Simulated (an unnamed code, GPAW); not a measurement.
# YFeS3 (model structure): what the settings do to the optical spectrum, part 2 of 2

Settings are changed, step by step, from a base run on YFeS3 (model structure). The structure is a model built here, which may or may not match a known phase. It was built so: All La replaced by Y and O replaced by S in the Pm-3m structure of LaFeO3. The cell is first relaxed with the unnamed code.

GPAW 26.7.0; DFT, RPBE, plane-wave PAW (GPAW data sets), scalar-relativistic, RPA, optical limit.

So far. Step 3 (Ground state): There are states at the Fermi level within the smearing, so the occupations stay smeared and the carriers get a Drude term. Step 5 (Dielectric function, RPA): The most distinct maxima of the Im ε, E ∥ x lie at 2.90 and 6.87 eV, the highest at 2.90 eV. 

### 8. Local-field cutoff, 100 eV

The size of the dielectric matrix is changed.

Input file df.py:

```python
from gpaw.response.df import DielectricFunction

df = DielectricFunction('full.gpw', frequencies={'type': 'nonlinear', 'domega0': 0.03, 'omega2': 8},
                        ecut=100,
                        eta=0.2,
                        nbands=51,
                        rate=0.05,
                        txt='df.txt')
for direction in ['x']:
    df.get_dielectric_function(xc='RPA', direction=direction, filename=f'df_{direction}.csv')
```

On the command line:

```bash
$ OMP_NUM_THREADS=1 python df.py
```

Numbers of over 12 decimals in the logs are rounded to 6 here.

What it wrote:

```text
Using integrator: PointIntegrator
NonLinearFrequencyDescriptor(from 0.000 to 65.392 eV, 498 points)
Nonperiodic BCs:  [False False False]
Using integrator: PointIntegrator
NonLinearFrequencyDescriptor(from 0.000 to 65.392 eV, 498 points)
Nonperiodic BCs:  [False False False]
Using integrator: PointIntegrator

Calculating chi0 body with:
    Ground state adapter containing:
    Number of spins: 2
    Number of kpoints: 512
    Number of irreducible kpoints: 35
    Number of completely occupied states: 13
    Number of partially occupied states: 21

[...]
Integral kind: spectral function wings

Calculating drude chi0 with:
    Number of frequency points:498
    Plasma frequency decay rate: 0.05 eV

    Ground state adapter containing:
    Number of spins: 2
    Number of kpoints: 512
    Number of irreducible kpoints: 35
    Number of completely occupied states: 13
    Number of partially occupied states: 21

Symmetries of q_c:
    Direct symmetries (Uq -> q): 48
    Indirect symmetries (TUq -> q): 0
In total 48 allowed symmetries.

35 groups of equivalent kpoints. 93.1640625% reduction.

Integral kind: intraband
Plasma frequency:
[[3.1+0.j 0. +0.j 0. +0.j]
 [0. +0.j 3.1+0.j 0. +0.j]
 [0. +0.j 0. +0.j 3.1+0.j]]
```

The runs together. Im ε against photon energy; read off at these points:

```
photon energy (eV)  base run  local-field cutoff, 100 eV
               1.0      12.3                        12.3
               2.0      7.38                        7.33
               3.0      10.9                        10.8
               4.0      6.43                        6.42
               5.0      4.60                        4.57
               6.0      3.21                        3.18
               6.9      4.25                        4.24
               7.0      4.21                        4.19
               8.0      3.35                        3.33
               9.0      3.88                        3.86
              10.0      3.46                        3.47
              11.0      2.79                        2.82
              12.0      1.79                        1.82
              13.0      1.31                        1.32
              14.0      1.09                        1.10
              15.0      1.05                        1.04
              16.0     0.966                       0.956
              17.0     0.909                       0.890
```

The most distinct maxima of the Im ε (base run) lie at 2.90 and 6.87 eV, the highest at 2.90 eV. 

### 9. Coarser mesh, 4×4×4

The spectrum is a sum over the zone, so the mesh is the first thing to converge.

This step: DFT, RPBE, plane-wave PAW (GPAW data sets), scalar-relativistic, bands at fixed density (GPAW 26.7.0).

Input file nscf.py:

```python
from ase.dft.bandgap import bandgap
from gpaw import GPAW, FermiDirac

calc = GPAW('gs.gpw').fixed_density(kpts={'size': (4, 4, 4), 'gamma': True}, nbands=57, convergence={'bands': 51},
                                    occupations=FermiDirac(0.05), txt='nscf.txt')
print('gap (eV)', bandgap(calc, output=None)[0])
print('direct gap (eV)', bandgap(calc, direct=True, output=None)[0])
print('top band over the Fermi level (eV)', min(calc.get_eigenvalues(kpt=k)[50] for k in range(len(calc.get_ibz_k_points()))) - calc.get_fermi_level())
calc.write('full.gpw', mode='all')
```

On the command line:

```bash
$ OMP_NUM_THREADS=1 python nscf.py
```

What it wrote:

```text
Diagonalizing LCAO Hamiltonian
Converting LCAO to pw mode
convergence criteria:
- Maximum integral of absolute [eigenst]ate change: 4e-08 eV^2 / valence electron
maximum number of iterations: 150

SCF iterations
|iter     |      energy | eigst |  dens |  magmom |
|iter:   1||             | +3.05 |       |  +2.2789|
|iter:   2||             | +1.91 |       |  +2.2789|
|iter:   3||             | +0.97 |       |  +2.2789|
[...]
|iter:  14||             | -6.97 |       |  +2.2789|
|iter:  15||             | -7.31 |       |  +2.2789|
|iter:  16||             | -7.69c|       |  +2.2789|
SCF steps: 16
  __  _  _
 | _ |_)|_||  |
 |__||  | ||/\| - 26.7.0

Versions:
  Python: 3.12.14
  ASE:    3.29.0
  Numpy:  2.5.5
  Scipy:  1.18.1
  Libxc:  7.0.0

Input parameters:
  mode=PW(ecut=450.000000),
  convergence={'bands': 51},
  gpts=array([24, 24, 24]),
  kpts=MonkhorstPack(size=(4, 4, 4), gamma=True),
  maxiter=150,
  nbands=57,
  occupations=Occupations(name='fermi-dirac', width=0.05, fixmagmom=False),
  parallel={},
  xc=XC(name='RPBE')

--- standard output ---
gap (eV) 0.0
direct gap (eV) 0.0
top band over the Fermi level (eV) 18.043484
```

### 10. Dielectric function on the coarser mesh, 4×4×4

This step: DFT, RPBE, plane-wave PAW (GPAW data sets), scalar-relativistic, RPA, optical limit (GPAW 26.7.0).

Edit df.py of step 8 so:

```diff
@@ -3,3 +3,3 @@
 df = DielectricFunction('full.gpw', frequencies={'type': 'nonlinear', 'domega0': 0.03, 'omega2': 8},
-                        ecut=100,
+                        ecut=50,
                         eta=0.2,
```

On the command line:

```bash
$ OMP_NUM_THREADS=1 python df.py
```

What it wrote:

```text
Using integrator: PointIntegrator
NonLinearFrequencyDescriptor(from 0.000 to 65.392 eV, 498 points)
Nonperiodic BCs:  [False False False]
Using integrator: PointIntegrator
NonLinearFrequencyDescriptor(from 0.000 to 65.392 eV, 498 points)
Nonperiodic BCs:  [False False False]
Using integrator: PointIntegrator

Calculating chi0 body with:
    Ground state adapter containing:
    Number of spins: 2
    Number of kpoints: 64
    Number of irreducible kpoints: 10
    Number of completely occupied states: 13
    Number of partially occupied states: 21

[...]
Integral kind: spectral function wings

Calculating drude chi0 with:
    Number of frequency points:498
    Plasma frequency decay rate: 0.05 eV

    Ground state adapter containing:
    Number of spins: 2
    Number of kpoints: 64
    Number of irreducible kpoints: 10
    Number of completely occupied states: 13
    Number of partially occupied states: 21

Symmetries of q_c:
    Direct symmetries (Uq -> q): 48
    Indirect symmetries (TUq -> q): 0
In total 48 allowed symmetries.

10 groups of equivalent kpoints. 84.375% reduction.

Integral kind: intraband
Plasma frequency:
[[2.4+0.j 0. +0.j 0. +0.j]
 [0. +0.j 2.4+0.j 0. +0.j]
 [0. +0.j 0. +0.j 2.4+0.j]]
```

The sum runs over mesh points 0.34 Å⁻¹ apart with no interpolation, so peaks are partly noise of the mesh, and the Drude plasma energy, a sum over the Fermi surface, isn't converged.

The runs together. The Im ε by photon energy; read off at these points:

```
photon energy (eV)  base run  dielectric function on the coarser mesh, 4×4×4
              0.50      26.1                                            29.3
              1.00      12.3                                            5.19
              1.50      7.21                                            5.77
              2.00      7.38                                            8.17
              2.50      8.83                                            10.5
              2.86      11.0                                            12.9
              2.90      11.1                                            12.9
              3.00      10.9                                            12.4
              3.50      9.16                                            7.84
              4.00      6.43                                            7.15
              4.50      5.36                                            4.53
              5.00      4.60                                            4.57
              5.50      3.34                                            3.20
              6.00      3.21                                            3.60
              6.50      3.73                                            3.49
              6.87      4.26                                            4.27
              7.00      4.21                                            4.13
              7.50      3.98                                            3.35
              8.00      3.35                                            3.44
              8.50      3.55                                            3.31
              9.00      3.88                                            3.51
              9.50      3.93                                            4.26
             10.00      3.46                                            3.88
             10.50      2.95                                            3.10
             11.00      2.79                                            2.79
             11.50      2.12                                            2.07
             12.00      1.79                                            1.86
             12.50      1.43                                            1.42
             13.00      1.31                                            1.18
             13.50      1.23                                            1.13
             14.00      1.09                                           0.985
             14.50      1.08                                            1.23
             15.00      1.05                                            1.09
             15.50     0.999                                            1.03
             16.00     0.966                                           0.936
             16.50     0.906                                           0.887
             17.00     0.909                                           0.979
             17.50     0.914                                            1.03
```

### 11. Summary of results

What this shows: The carriers' damping of 0.05 eV is typed, not computed; it shapes the response at the lowest energies. The magnetic state comes from one start and need not be the lowest. The curves end at 18 eV, about where the summed bands run out. In this version of GPAW the matrix elements of the optical limit are incomplete, which can lower ε − 1 by up to a tenth where first-row anions or d states rule, and shift it by more in d metals. GPAW's carrier term has the form −ωp²/(ω + i·rate)², which damps like twice the rate and fails at low energy, so the curves leave the lowest energies out. In the base run the sum runs over mesh points 0.17 Å⁻¹ apart with no interpolation, so peaks are partly noise of the mesh, and the Drude plasma energy, a sum over the Fermi surface, isn't converged.

[Machine, clock and banner lines and Python warnings are left out of the logs.]

[Logs are printed without paths, hosts, clocks, repeated set-up lines and the standing remarks that a program may print on its own settings, such as how far it seeks lower states.]

[Hosts, paths, dates, database ids (printed as entryN), source tags and the programs' standing remarks are cut or masked in the printed files.]
